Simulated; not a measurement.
# PbSe (Clausthalite, Fm-3m) under uniaxial strain along [001]

Aim: how do the optical modes of PbSe (Clausthalite, Fm-3m) shift and split under this strain?

Program: an electronic-structure code. Level of theory: DFT PBE, scalar-relativistic, plane waves, PAW; PAW set soft_1. Results are calculated unless marked as measured.

Report form: the programs' logs are mostly left out.

In doubt: the program warns that the response may not be converged on this k-mesh (steps 4, 6), which bears on the force constants and all frequencies.

### 1. Starting point

It takes space group Fm-3m (No. 225, cubic). The conventional cell has a = 6.121 Å, b = 6.121 Å, c = 6.121 Å, α = 90.00°, β = 90.00°, γ = 90.00°. Se has 6 Pb at 3.06 Å nearest. Nearest to Pb lie 6 Se at 3.06 Å. Farther neighbours and most contacts between anions are not listed.

### 2. Relaxation

Harmonic phonons are second derivatives at a point where the forces vanish, and they are wanted at zero stress, so atoms and cell are relaxed first.

The input, input.yaml:

```yaml
crystal:
  lattice:
    - [0.0, 3.06065, 3.06065]
    - [3.06065, 0.0, 3.06065]
    - [3.06065, 3.06065, 0.0]
  atoms:
    - { symbol: Se, position: [0.5, 0.5, 0.5] }
    - { symbol: Pb, position: [0.0, 0.0, 0.0] }
kpoints:
  mp_grid: { grid: [10, 10, 10] }
hamiltonian:
  xc: pbe
  pseudopotentials: { kind: paw, paw: { folder: soft_1 } }
scf:
  occupations: { method: gaussian, width: 0.01 }
output:
  forces: true
  stress: true
  eigenvalues: true
  write_density: true
  write_potential: true
  elf: true
  volumetric_format: npy
relax:
  adjacent_minimum: "off"
  f_tol: 0.005
  max_steps: 80
  cell: { stress_tol: 0.05 }
```

Launch:

```
$ dft run input.yaml --threads 4 --pin off --max-ram 10240MiB --backend cpu --events-out ev --progress --plain --runs-dir out
```

Elapsed: 8.9 s, on 4 threads of AMD EPYC (Zen 3), shared host; peak memory 0.43 GiB; 27 s of CPU time.

Relaxation path:

```csv
step,energy less that of the first step (eV),largest force component (eV/Å),pressure (GPa),volume (Å³)
1,0.0000,0.0000,2.43,57.34
2,-0.0157,0.0000,-0.94,61.39
3,-0.0197,0.0000,-0.08,60.20
4,-0.0197,0.0000,0.00,60.10
5*,-0.0201,0.0000,0.00,60.10
```

Relaxation steps marked * repeat the geometry before them on a plane-wave basis chosen anew for their cell, so energy and pressure can jump there.

Forces are held to the 48 operations that the run works with; a distortion that breaks them can't arise in this run.

```csv
"conventional cell, symmetrised",before,after,change
a (Å),6.121,6.218,+1.6 %
b (Å),6.121,6.218,+1.6 %
c (Å),6.121,6.218,+1.6 %
volume (Å³/atom),28.67,30.05,+4.8 %
```

The relaxed structure:

```
Se Pb
1.0
     0.00000    3.10890    3.10890
     3.10890    0.00000    3.10890
     3.10890    3.10890    0.00000
Se Pb
1 1
Direct
  0.50000 0.50000 0.50000
  0.00000 0.00000 0.00000
```

Numbers from this step:

```yaml
pressure: 0.001082 GPa
gap_on_the_k_mesh: 0.4403 eV
volume_per_atom: 30.05 Å³
```

Electrostatic potential energy in the ac plane of the conventional cell at fractional y = 0.000, with atoms of Se and Pb within 0.2 Å of it. With pseudopotentials it is smooth inside the atoms' cores, unlike the true potential.

Ten even steps from '0' (-33 eV) to '9' (12 eV), each cell a mean:
```
00279867985798500
01589975556899730
56899998778999875
89999999999999998
99999999889999999
78999986557999987
55799851003799865
96689720000589758
97589710100589759
75699830001699857
56899973125899976
89999998778999998
99999999999999999
78999999889999987
24799986567999852
00489965765899610
10279857995798500
```
Columns run along a (6.2 Å; values clipped at the 3rd and 97th percentile), rows up along c (6.2 Å), edges of the conventional cell, whose origin can differ from the input's. Atoms in or near the plane, at fractional coordinates: Se at (0.50, 0.00), Se at (0.00, 0.50), Pb at (0.00, 0.00), Pb at (0.50, 0.50).

Valence density in the ac plane of the conventional cell at fractional y = 0.000, with atoms of Se and Pb within 0.2 Å of it. It is the smooth field of the valence electrons, not physical close to the nuclei.

Values in e/Å³, 9 rows by 16 columns, each cell a mean:
```
 5  3  1  0  0  0  1  8 14  3  1  0  0  0  2  4
 1  0  0  0  0  0  0  0  0  0  0  0  0  0  0  1
 0  0  0  0  0  0  0  0  0  0  0  0  0  0  0  0
 5  1  0  0  0  0  1  3  3  2  1  0  0  0  1  3
33  6  1  0  0  1  3  6  7  4  1  0  0  0  2 20
 2  1  0  0  0  0  1  2  2  1  0  0  0  0  1  1
 0  0  0  0  0  0  0  0  0  0  0  0  0  0  0  0
 1  1  0  0  0  0  0  1  1  0  0  0  0  0  0  1
 6  3  1  0  0  0  2 15 25  4  1  0  0  1  2  5
```
Columns run along a (6.2 Å), rows up along c (6.2 Å), edges of the conventional cell, whose origin can differ from the input's. Atoms in or near the plane, at fractional coordinates: Se at (0.50, 0.00), Se at (0.00, 0.50), Pb at (0.00, 0.00), Pb at (0.50, 0.50).

ELF in the ac plane of the conventional cell at fractional y = 0.000, with atoms of Se and Pb within 0.2 Å of it. It is the smooth field of the valence electrons, not physical close to the nuclei.

Ten even steps from '0' (0.02) to '9' (0.77), each cell a mean:
```
02533897359953441
35533799899942454
44311589999621244
32100245665310123
65310012332101245
99841134444213699
89972355445425999
37983352014436995
16983351004436983
68973353125425997
99962245555314899
88631123333102578
43210123332100133
33211367887410133
55422699999831355
24533898679952452
02534896138963430
```
Columns run along a (6.2 Å), rows up along c (6.2 Å), edges of the conventional cell, whose origin can differ from the input's. Atoms in or near the plane, at fractional coordinates: Se at (0.50, 0.00), Se at (0.00, 0.50), Pb at (0.00, 0.00), Pb at (0.50, 0.50).

In this step the volume went from 28.67 to 30.05 Å³/atom.

### 3. Tight relaxation

A first tight relaxation and response on 12×12×12 k points, not shown, drew a warning on the mesh, so the tight relaxation is repeated on 16×16×16 points.

The input, input.yaml:

```yaml
crystal:
  lattice:
    - [0.0, 3.1088988456, 3.1088988456]
    - [3.1088988456, 0.0, 3.1088988456]
    - [3.1088988456, 3.1088988456, 0.0]
  atoms:
    - { symbol: Se, position: [0.5, 0.5, 0.5] }
    - { symbol: Pb, position: [0.0, 0.0, 0.0] }
kpoints:
  mp_grid: { grid: [16, 16, 16] }
hamiltonian:
  xc: pbe
  pseudopotentials: { kind: paw, paw: { folder: soft_1 } }
scf:
  occupations: { method: fixed }
output:
  forces: true
  stress: true
  eigenvalues: true
relax:
  adjacent_minimum: "off"
  f_tol: 0.001
  max_steps: 60
  cell: { stress_tol: 0.01 }
```

It took 9.3 s on 4 threads; peak memory 0.49 GiB; 31 s of CPU time.

Little changed from the start: no atom moved by 0.005 Å and no cell edge by 0.1 %.

This step gave:

```
pressure          : 0.004046 GPa
gap on the k-mesh : 0.4402 eV
```

The forces vanish by symmetry and the pressure is 0.004 GPa, within the tolerances set. The cell now holds 30.05 Å³/atom.

### 4. Zone-centre response at rest

The modes at rest are the reference of the series, and the response to a field gives the dielectric tensor and the Born charges.

Edit input.yaml of step 3 so:

```diff
@@ -16,9 +16,6 @@
 output:
-  forces: true
-  stress: true
   eigenvalues: true
-relax:
-  adjacent_minimum: "off"
-  f_tol: 0.001
-  max_steps: 60
-  cell: { stress_tol: 0.01 }
+phonons:
+  method: dfpt
+  dielectric: true
+  rigid_motions: translations
```

Wall time 3.1 min (4 threads); peak memory 1.7 GiB; 11 min of CPU time.

Numbers from this step:

```
sum-rule residual before enforcement                    : 2.17e-4 eV/Å²
miss of the charge sum rule                             : 6.07e-4 e
estimated error of the dielectric tensor                : 0.08564
estimated error of the Born charges                     : 0.02892 e
point group                                             : m-3m
highest optical mode at the zone centre (no LO-TO term) : 31.06 cm⁻¹
lowest optical zone-centre mode                         : 31.06 cm⁻¹
mean high-frequency dielectric constant                 : 20.04
largest Born charge (third of the trace)                : -4.815 e
mean static dielectric constant                         : 364.3
top of the zone-centre spectrum with the field          : 132.4 cm⁻¹
```

Without the LO-TO term. Patterns of degenerate modes are one choice out of their space. The modes at Γ (shares of kinetic energy by element, %):

```csv
mode,frequency (cm⁻¹),symmetry,Se %,Pb %
1,0.0,acoustic,28,72
2,0.0,acoustic,28,72
3,0.0,acoustic,28,72
4,31.1,T1u,72,28
5,31.1,T1u,72,28
6,31.1,T1u,72,28
```

Displacements in mode 6 (31.1 cm⁻¹), the largest set to 1:
```
Se1  1.00  0.00  0.00
Pb2 -0.38  0.00  0.00
```

Optical modes at the zone centre, without and with the macroscopic field of the longitudinal modes; each column is sorted by frequency, so a row need not hold one and the same mode. Modes with and without the field, by row:

```csv
rank among optical modes,no field (cm⁻¹),"q along (1, 0, 0) (cm⁻¹)"
1,31.1,31.1
2,31.1,31.1
3,31.1,132.4
```

Born charge (rows field, columns displacement) (e), principal values of the symmetric part by kind of site:

```csv
atom,atoms with these values,low,middle,high,mean
Se1,1,-4.82,-4.82,-4.82,-4.82
Pb2,1,4.82,4.82,4.82,4.82
```

In full for Se1:

```
-4.82  0.00  0.00
 0.00 -4.82  0.00
 0.00  0.00 -4.82
```

High-frequency dielectric tensor:

```
20.04  0.00  0.00
 0.00 20.04  0.00
 0.00  0.00 20.04
```

Static dielectric tensor (ions relaxed, fixed cell):

```
364.3   0.0   0.0
  0.0 364.3   0.0
  0.0   0.0 364.3
```

Transverse modes. Infrared lines, with heights relative to the strongest:

```csv
position (cm⁻¹),label,relative intensity
31,T1u,100
```

Before it was imposed, the acoustic sum rule was missed by 2.2e-4 eV/Å² and the charge sum rule by 6.1e-4 e. Small misses are needed for a sound result but don't prove that mesh and cutoff are converged. The lowest optical mode is real, 31.1 cm⁻¹.

The log warns of the k mesh: “the force constants stand on the 16×16×16 k-mesh, whose period is 13.65 times the interband length at k = (0.0000, 0.0000, -0.5000), direct gap 0.440 eV, under 14: take them and everything formed from them as unconverged”. So the frequencies of this run count as unconverged too.

### 5. Relaxation of a member: uniaxial strain of +4 % along [001]

The cell takes a uniaxial strain of +4 % along [001]. The strained length and the angles are held, while the rest of the cell and the atoms relax.

The input, input.yaml:

```yaml
crystal:
  lattice:
    - [0.0, 3.1000444317, 3.2332547996]
    - [3.1000444317, 0.0, 3.2332547996]
    - [3.1000444317, 3.1000444317, 0.0]
  atoms:
    - { symbol: Se, position: [0.5, 0.5, 0.5] }
    - { symbol: Pb, position: [0.0, 0.0, 0.0] }
  conventional_axes: [[-1, 1, 1], [1, -1, 1], [1, 1, -1]]
kpoints:
  mp_grid: { grid: [16, 16, 16] }
hamiltonian:
  xc: pbe
  pseudopotentials: { kind: paw, paw: { folder: soft_1 } }
scf:
  occupations: { method: gaussian, width: 0.02 }
output:
  forces: true
  stress: true
  eigenvalues: true
relax:
  adjacent_minimum: "off"
  f_tol: 0.001
  max_steps: 60
  cell: { stress_tol: 0.01, fix: [c, angles] }
```

Run time: 36 s. Hardware: 4 threads; peak memory 0.69 GiB.

Little changed from the start: no atom moved by 0.005 Å and no cell edge by 0.1 %.

This step gave:

* pressure: -1.154 GPa
* gap on the k-mesh: 0.4867 eV
* volume per atom: 31.01 Å³

The forces vanish by symmetry.

### 6. Modes of this member: uniaxial strain of +4 % along [001]

The zone-centre modes follow for uniaxial strain of +4 % along [001], with the response to a field.

input.yaml, the sections that differ from step 5:

```yaml
crystal:
  lattice:
    - [0.0, 3.0970846954, 3.2332547996]
    - [3.0970846954, 0.0, 3.2332547996]
    - [3.0970846954, 3.0970846954, 0.0]
  atoms:
    - { symbol: Se, position: [0.5, 0.5, 0.5] }
    - { symbol: Pb, position: [0.0, 0.0, 0.0] }
scf:
  occupations: { method: fixed }
output:
  eigenvalues: true
phonons:
  method: dfpt
  dielectric: true
  rigid_motions: translations
# kpoints, hamiltonian: as in step 5
# relax: removed
```

Wall time 11 min (4 threads); peak memory 4.8 GiB.

Numbers from this step:

| Property | Result |
| --- | --- |
| sum-rule residual before enforcement | 1.65e-4 eV/Å² |
| miss of the charge sum rule | 0.003772 e |
| estimated error of the dielectric tensor | 0.08021 |
| estimated error of the Born charges | 0.03150 e |
| point group | 4/mmm |
| highest optical mode at the zone centre (no LO-TO term) | 32.5 cm⁻¹ |
| lowest optical zone-centre mode | -55.5 cm⁻¹ |
| mean high-frequency dielectric constant | 19.26 |
| largest Born charge (third of the trace) | -4.807 e |
| top of the zone-centre spectrum with the field | 136.8 cm⁻¹ |

Without the LO-TO term. Patterns of degenerate modes are one choice out of their space. The modes at Γ (shares of kinetic energy by element, %) (negative means imaginary):

```csv
mode,frequency (cm⁻¹),symmetry,Se %,Pb %
1,-55.5,A2u,72,28
2,0.0,acoustic,28,72
3,0.0,acoustic,28,72
4,0.0,acoustic,28,72
5,32.5,Eu,72,28
6,32.5,Eu,72,28
```

Displacements in mode 1 (-55.5 cm⁻¹), the largest set to 1:
```
Se1  0.00  0.00  1.00
Pb2  0.00  0.00 -0.38
```

Displacements in mode 5 (32.5 cm⁻¹), the largest set to 1:
```
Se1  1.00  0.00  0.00
Pb2 -0.38  0.00  0.00
```

Transverse modes; imaginary modes are left out. Infrared lines, with heights relative to the strongest:

```csv
position (cm⁻¹),label,relative intensity
32,Eu,100
```

Without the LO-TO term the lowest optical mode is imaginary, 55.5i cm⁻¹, so the energy falls along it, and the highest lies at 32.5 cm⁻¹.

The log warns of the k mesh: “the force constants stand on the 16×16×16 k-mesh, whose period is 13.80 times the interband length at k = (0.0000, 0.0000, -0.5000), direct gap 0.487 eV, under 14: take them and everything formed from them as unconverged”. So the frequencies of this run count as unconverged too.

### 7. A member of the series: uniaxial strain of -4 % along [001]

The cell takes a uniaxial strain of -4 % along [001]. The strained length and the angles are held, while the rest of the cell and the atoms relax.

The input, input.yaml:

```yaml
crystal:
  lattice:
    - [0.0, 3.1182109695, 2.9845428916]
    - [3.1182109695, 0.0, 2.9845428916]
    - [3.1182109695, 3.1182109695, 0.0]
  atoms:
    - { symbol: Se, position: [0.5, 0.5, 0.5] }
    - { symbol: Pb, position: [0.0, 0.0, 0.0] }
  conventional_axes: [[-1, 1, 1], [1, -1, 1], [1, 1, -1]]
kpoints:
  mp_grid: { grid: [16, 16, 16] }
hamiltonian:
  xc: pbe
  pseudopotentials: { kind: paw, paw: { folder: soft_1 } }
scf:
  occupations: { method: gaussian, width: 0.02 }
output:
  forces: true
  stress: true
  eigenvalues: true
relax:
  adjacent_minimum: "off"
  f_tol: 0.001
  max_steps: 60
  cell: { stress_tol: 0.01, fix: [c, angles] }
```

It took 39 s on 4 threads; peak memory 0.67 GiB; 2.3 min of CPU time.

(Part 1 of 2 ends here.)

[Logs are printed without paths, hosts, clocks, repeated set-up lines and the standing remarks that a program may print on its own settings, such as how far it seeks lower states.]

[Hosts, paths, dates, database ids (printed as entryN), source tags and the programs' standing remarks are cut or masked in the printed files.]
